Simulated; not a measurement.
Computed results, one entry a study.

```xyz
5
Lattice="6.375 0.000 0.000 0.000 6.375 0.000 0.000 0.000 5.962" Properties=species:S:1:pos:R:3 pbc="T T T" subject="CsPbI2Br (P4/mmm): band gap by G0W0 on HSE06" method="G0W0 on HSE06, plane waves, PAW; PAW set soft_1 (and 1 further level or step)" program="unnamed code" settings_of_one_run="cutoff 420 eV, 4×4×4 k-mesh, PAW set soft 1, empty bands 1010, screening cutoff 150 eV, screening contour deformation, QP bands (v2, c2)" cost="2 runs, 5.2 min in all on 1 × NVIDIA H100 80GB HBM3 (shared by 6 runs) with 2 threads of AMD EPYC 7R13 (Zen 3), shared host (the runs of this entry)" notes="In doubt: masses and optical values from hybrid runs of this build are listed as unsure (in some of the runs), which bears on the screening that GW takes from such a start. The cell and positions are those that the Materials Project relaxed with its own functionals (PBE, PBE+U or r2SCAN), kept fixed. Limits: no spin-orbit coupling." hse06_gap_over_mesh_and_listed_points="2.065 eV, direct, at k = (0.500, 0.500, 0.500)" g0w0_hse06_gap_over_7_of_18_irreducible_mesh_points="2.765 eV, direct, at k = (-0.500, -0.500, -0.500)" gw_settings="4×4×4 mesh, 1010 empty bands, screening to 150 eV, PAW set soft_1 files" known_limits="finite bands, screening cutoff and k mesh; no spin-orbit coupling in G0W0"
Cs    3.188    3.188    2.981
Pb    0.000    0.000    0.000
I     0.000    3.188    0.000
I     3.188    0.000    0.000
Br    0.000    0.000    2.981
```

[Paths, hosts, dates, memory and timing lines, banners, echoed tables and standing remarks are left out of the program output.]

[Logs are printed without paths, hosts, clocks, repeated set-up lines and the standing remarks that a program may print on its own settings, such as how far it seeks lower states.]

[Runs of the session that timed out or met a known fault of the program may be left out.]

[Cells called generated may have been cut or substituted from an entry of the Crystallography Open Database or the Materials Project.]

[Hosts, paths, dates, database ids (printed as entryN), source tags and the programs' standing remarks are cut or masked in the printed files.]
